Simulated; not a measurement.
# H_i (4-fold void) in MgH2 (P4_2/mnm), charge +1, part 2 of 2

Aim: the structure, spin and electronic states of H_i (4-fold void) in MgH2 (P4_2/mnm) with charge +1. The model is a cell of 72 host atoms with 1 H put in.

Plane-wave PAW DFT, PBEsol; relaxation and single points of a defect supercell at fixed charge in a uniform background.

So far. Step 2 (Relaxing the atoms, PBEsol): Among the atoms that came to bonding distance: H16–H73 0.78 Å (from 1.79).

### 3. Single point on the relaxed structure

Level of this step: plane-wave PAW DFT, PBEsol; single point of a charged defect supercell on the structure relaxed with PBEsol.

This run also reports how far each state near the gap is spread.

qp1.point/input.yaml reads:

```yaml
crystal:
  checkpoint: "../qp1.relax_smeared.run"
  host: checkpoint
total_charge: 1
basis:
  ecutwfc: 420
  xc_grid: 2
hamiltonian:
  xc: pbesol
kpoints:
  mp_grid: { grid: [1, 1, 1] }
scf:
  occupations: { method: fermi_dirac, width: 0.01 }
  max_iter: 80
output:
  forces: true
  eigenvalues: true
  charged_corrections:
    epsilon: [4.16, 4.16, 4.21]
    static_epsilon: [11.89, 11.89, 8.5]
    defect_position: [0.25, 0.0, 0.75]
  eigenstates: { localisation: true }
  populations: true
  band_densities: [{ bands: [v1, v1] }, { bands: [c1, c1] }]
  write_density: true
  write_potential: true
  volumetric_format: npy
checkpoint:
  read: "../qp1.relax_smeared.run"
  write: "../qp1.point.run"
  compress: false
  write_wavefunctions: false
  write_every: 100000
```

Started as:

```console
dft run input.yaml --threads 4 --pin off --max-ram 7536MiB --backend cpu --events-out ev --progress --plain --runs-dir out
```

Numbers of over 12 decimals in the logs are rounded to 6 here.

The log of the run:

```text
[...]
crystal.checkpoint: the structure is that of <dir>, a `relax` run, at its step 17: its result, under pbesol at a charge of 1 e; 73 atoms read, 0 with a starting moment; crystal.structure_sha256 for this input is
[...]
Crystal: 73 atoms, lattice volume = 723.489 Å³
Basis set: ecut = 420 eV, 14111 PW (Γ), exchange–correlation on 120×120×128 points (8 copies of the dense FFT grid, shifted against one another)
Bands: 217, of which v1, the nominal top of the filled ones, is band 144 counted from 1 (143 counted from 0)
Symmetry: 1 space group operations
[...]
k-points: 1
[...]
SCF iter   1: F=—  HF=-46671.098782 eV  |F-HF|=—  |Δ(HF+E_count)|=         —  Δρ=1.50e-6  dr2=1.80e-8  ethr=1.97e-11  ⟨swp⟩=4.0  Hψ=511  notcnv=0
[...]
SCF iter   2: F=-46671.098782 eV  HF=-46671.098782 eV  |F-HF|=3.07e-9  |Δ(HF+E_count)|=   4.23e-9  Δρ=9.19e-7  dr2=7.19e-9  ethr=6.24e-12  ⟨swp⟩=6.0  Hψ=842  notcnv=0
SCF 1 converged in 2 iterations: F = -46671.098782 eV  dr2 = 7.19e-9
[...]
SCF converged after 2 iterations
Free energy (F): -46671.098782 eV
[...]
Internal energy: -46671.098782 eV  (E = F + TS)
E sigma→0 (E₀):  -46671.098782 eV
Fermi energy:    3.921243 eV
[...]
--- Forces (eV/Å), atoms counted from 1 ---
  atom   1  Mg    -0.00053206     0.00040167    -0.00012222
  atom   2  Mg     0.00049092     0.00048629     0.00016906
  [... 2 atoms left out ...]
  atom   5  H     -0.00032520     0.00024608    -0.00005152
  [... 7 atoms left out ...]
  atom  13  Mg    -0.00160863     0.00124384    -0.00024121
  atom  14  Mg     0.00045039     0.00044675    -0.00024844
  [... 1 atom left out ...]
  atom  16  H      0.00150231     0.00149092    -0.00006650
  atom  17  H     -0.00028389    -0.00005666     0.00003560
  [... 13 atoms left out ...]
  atom  31  Mg    -0.00022182    -0.00049734    -0.00014493
  [... 1 atom left out ...]
  atom  33  H      0.00058661     0.00027937     0.00042545
  [... 2 atoms left out ...]
  atom  36  H     -0.00070503     0.00007828     0.00007719
  [... 13 atoms left out ...]
  atom  50  Mg     0.00006500    -0.00011386    -0.00064820
  [... 22 atoms left out ...]
  atom  73  H     -0.00069576    -0.00090700     0.00013901
  max |Σ_I F_I| component: 3.95e-5 eV/Å
[...]
F Makov-Payne    = n/a  (the rows are of the electrons' constant alone; dft place-levels tells what screens the charge)
[...]
--- Band table (eV) ---
[...]
--- Löwdin populations: 73 sites ---
  site symbol       q [e]
     0     Mg      8.5570
     1     Mg      8.5622
  [... 2 atoms left out ...]
     4      H      1.6720
  [... 7 atoms left out ...]
    12     Mg      8.5653
    13     Mg      8.5622
  [... 1 atom left out ...]
    15      H      1.0093
    16      H      1.6720
  [... 13 atoms left out ...]
    30     Mg      8.5660
  [... 1 atom left out ...]
    32      H      1.6651
  [... 2 atoms left out ...]
    35      H      1.6745
  [... 13 atoms left out ...]
    49     Mg      8.5684
  [... 22 atoms left out ...]
    72      H      1.0086
  spilling = 0.006709 (of n_electrons = 288.000000)
--- Band densities, each state counted as filled ---
  window                                       electrons  max residual (eV)  cut levels
  bands: [v1, v1]                               2.000000             3.4e-9           0
  bands: [c1, c1]                               2.000000             3.2e-5           0
```

Elapsed: 1.9 s, on 4 threads of Intel Xeon Platinum 8488C (Sapphire Rapids), shared host; peak memory 0.78 GiB; 6 s of CPU time.

From eigenstates.tsv, first k-point; energies on the run's zero. The participation number counts the atoms that a state is spread over, of 73; bands count from 0.

| spin | band | energy (eV) | occupation | participation | largest share on | share |
| --- | --- | --- | --- | --- | --- | --- |
| both | 138 | 1.626 | 2.00 | 20.5 | H4 | 0.10 |
| both | 139 | 1.636 | 2.00 | 14.3 | H27 | 0.15 |
| both | 140 | 1.676 | 2.00 | 17.4 | H15 | 0.08 |
| both | 141 | 1.691 | 2.00 | 19.4 | H34 | 0.10 |
| both | 142 | 1.708 | 2.00 | 17.7 | H40 | 0.09 |
| both | 143 | 1.719 | 2.00 | 19.1 | H63 | 0.07 |
| both | 144 | 6.120 | 0.00 | 24.1 | H16 | 0.12 |
| both | 145 | 6.685 | 0.00 | 32.5 | H72 | 0.08 |
| both | 146 | 6.797 | 0.00 | 40.2 | H73 | 0.06 |
| both | 147 | 6.826 | 0.00 | 34.7 | Mg38 | 0.08 |
| both | 148 | 6.957 | 0.00 | 52.4 | H65 | 0.04 |

Under PBEsol at the zone centre alone, the highest filled state is spread over 19 of 73 atoms, and the lowest empty one, 4.40 eV above it, is spread over 24 of 73 atoms.

Valence electrons by atom (Löwdin), nearest atoms first, with the excess over far atoms of the same element, which can also hold differences between inequivalent host sites (the log counts sites from 0):

| atom | distance from the centre (Å) | electrons | excess |
| --- | --- | --- | --- |
| H73 | 1.41 | 1.009 | -0.665 |
| H17 | 1.73 | 1.672 | -0.001 |
| H33 | 1.74 | 1.665 | -0.008 |
| H36 | 1.81 | 1.674 | 0.001 |
| H16 | 2.11 | 1.009 | -0.664 |
| Mg14 | 2.38 | 8.562 | 0.003 |
| Mg31 | 2.39 | 8.566 | 0.007 |
| Mg13 | 2.59 | 8.565 | 0.006 |

Smooth density of the highest filled band in the ac plane at fractional y = 0.000, through the centre, with atoms of Mg within 0.45 Å of it.

Ten steps, logarithmic in the rise over the least value, from '0' (-0.02 × 1e-2 Å⁻³) to '9' (1.27 × 1e-2 Å⁻³), each cell a mean:
```
0332222222222222222233336
5666432222222222222233223
7888753222222222222333225
8999764322222222222333235
7998754322222222222333235
6887643222222222222333224
2554322222222222222233334
5433332222222222122233337
4576654322222222222222237
6888764322222222222222224
7999864322222222222222225
7999864222222222222344424
6898642223322222222456543
4665423444432233222467752
5432344555534334322567765
7533455666546534422578866
6423445566545534422578866
4544234455433233322467764
5777532334322223222456652
7999753222222222222345533
7999864222222222222233324
7999864322222222222222224
5787754322222222222222225
5455543322222222122223337
```
Columns run along a (9.0 Å), rows up along c (9.0 Å). Atoms in or near the plane, at fractional coordinates: Mg at (0.00, 0.00), Mg at (0.00, 0.33), Mg at (0.00, 0.67), Mg at (0.52, 0.02), Mg at (0.49, 0.33), Mg at (0.52, 0.65).

Smooth density of the lowest empty band in the ac plane at fractional y = 0.000, through the centre, with atoms of Mg within 0.45 Å of it.

Ten steps, logarithmic in the rise over the least value, from '0' (0.000 Å⁻³) to '9' (0.086 Å⁻³), each cell a mean:
```
1113456666530101344443210
1013567787631110234433100
1013578898741110123332101
1014678999851110123332101
1014578999741110123332101
1013567888641110133432101
1013466777531101234443200
1112455665421102444443210
1101344444311113455543210
1001233332100024455543200
1001233322100023455443101
1001233321000023444432101
0012333322100013344432100
0012333332100012333332100
0123344432100012233321100
0023444433200112233321112
0123444433200012233321101
0023344332100012333322100
0012333332100012344332100
1002233321000013444432101
1001233321000023445443101
1001233332100024455543100
1001234433210024455543210
1112345554321113455443210
```
Columns run along a (9.0 Å), rows up along c (9.0 Å). Atoms in or near the plane, at fractional coordinates: Mg at (0.00, 0.00), Mg at (0.00, 0.33), Mg at (0.00, 0.67), Mg at (0.52, 0.02), Mg at (0.49, 0.33), Mg at (0.52, 0.65).

Electrostatic potential energy in the ac plane at fractional y = 0.000, through the centre, with atoms of Mg within 0.45 Å of it. With pseudopotentials it is smooth inside the atoms' cores, unlike the true potential.

Values in eV, 13 rows by 16 columns, each cell a mean:
```
-40  -7   5   7   7   6   2 -11 -28 -10   3   7   7   6  -2 -32
  0   4   7   7   6   4   3   2   2   4   6   7   8   7   5   1
  1   4   7   7   6   4   3   3   2   4   6   7   8   7   5   2
-35  -6   5   7   7   6   2  -9 -23  -9   3   7   7   6  -1 -28
-54 -12   4   7   8   7   1 -27 -60 -29   1   6   7   5  -4 -45
 -7   2   6   8   8   7   4  -4 -14  -5   4   7   8   7   3  -4
  3   5   7   8   8   7   5   3   2   4   7   8   8   7   6   4
-17  -1   6   8   8   6   1 -14 -16  -1   6   8   8   7   2 -13
-59 -15   4   7   7   5  -7 -52 -57 -11   5   7   8   5  -5 -49
-21  -2   5   8   8   6   0 -17 -20  -1   6   8   8   6   1 -15
  3   5   7   8   8   7   5   3   2   4   7   8   8   7   6   4
 -4   2   6   8   8   7   4  -3 -11  -3   4   7   8   7   4  -3
-51 -11   4   7   8   7   1 -26 -58 -28   1   6   7   6  -4 -42
```
Columns run along a (9.0 Å; values clipped at the 3rd and 97th percentile), rows up along c (9.0 Å). Atoms in or near the plane, at fractional coordinates: Mg at (0.00, 0.00), Mg at (0.00, 0.33), Mg at (0.00, 0.67), Mg at (0.52, 0.02), Mg at (0.49, 0.33), Mg at (0.52, 0.65).

From the caveats of place-levels on the PBEsol run of this state at the zone centre alone, each cut to its opening words:

- charge +1: it parts from the run at its places by a charge that spreads by about 2.2 Å along one vector (1.6 Å or more is wide), by the spins about the atoms, where the [...]
- charge +1: its only k-point is the zone centre, where a defect's energies can be off by tenths of an eV or more
- charge +1: its displacements don't fall off away from the defect: farther atoms stand 0.043 Å off the host's places

### 4. Summary of results

| Property | Result |
| --- | --- |
| charge | +1 |
| total moment | none, the run has no spin polarisation |
| energy gained in the first finished relaxation of this state as set up | 2.56 eV, from the start as set up |
| largest displacement from the places given at the start | 1.41 Å |
| neighbours of H73 | H 0.78, Mg 2.23, Mg 2.34, Mg 2.34, H 2.45, H 2.45, H 2.46, H 2.46 Å |
| highest filled state at the first k-point | spread over 19 of 73 atoms |
| lowest empty state at the first k-point | 4.40 eV above it, spread over 24 of 73 atoms |

In words: At charge +1 the cell relaxes by 2.56 eV from its start (a figure that depends in part on that start) in its first finished relaxation; after the last one (PBEsol) atoms stand up to 1.41 Å from the places given at the start; at the first k-point the highest filled state is spread over 19 of 73 atoms and the lowest empty one lies 4.40 eV above it. place-levels (PBEsol) holds charge +1 at 0 μB. The energy fell by 2.557 eV from the randomly displaced start; against the sites as typed, H73 ends farthest off, by 1.41 Å, once the mean shift is taken out. H73 ends 1.41 Å from where it was put, so the defect's name tells the start alone. Against a neutral run at the same places, place-levels reads the difference in charge as wide (2.17 Å where it is widest against the cell, wide from 1.55 Å); the carrier so read can be that of either run. Keep in mind: sampling at the zone centre alone can move energies of charged and open-shell states by tenths of an eV or more in cells of this size; the images are only 9.0 Å apart; PBEsol makes the gap too small and tends to spread out bound carriers.

[Logs are printed without paths, hosts, clocks, repeated set-up lines and the standing remarks that a program may print on its own settings, such as how far it seeks lower states.]

[Hosts, paths, dates, database ids (printed as entryN), source tags and the programs' standing remarks are cut or masked in the printed files.]

[A defect's name tells the site on which it was built; relaxed atoms can leave that site.]

[For some hosts the program warned that the k-mesh of the response run may be too coarse for force constants and the static dielectric constant; such warnings are not shown here.]
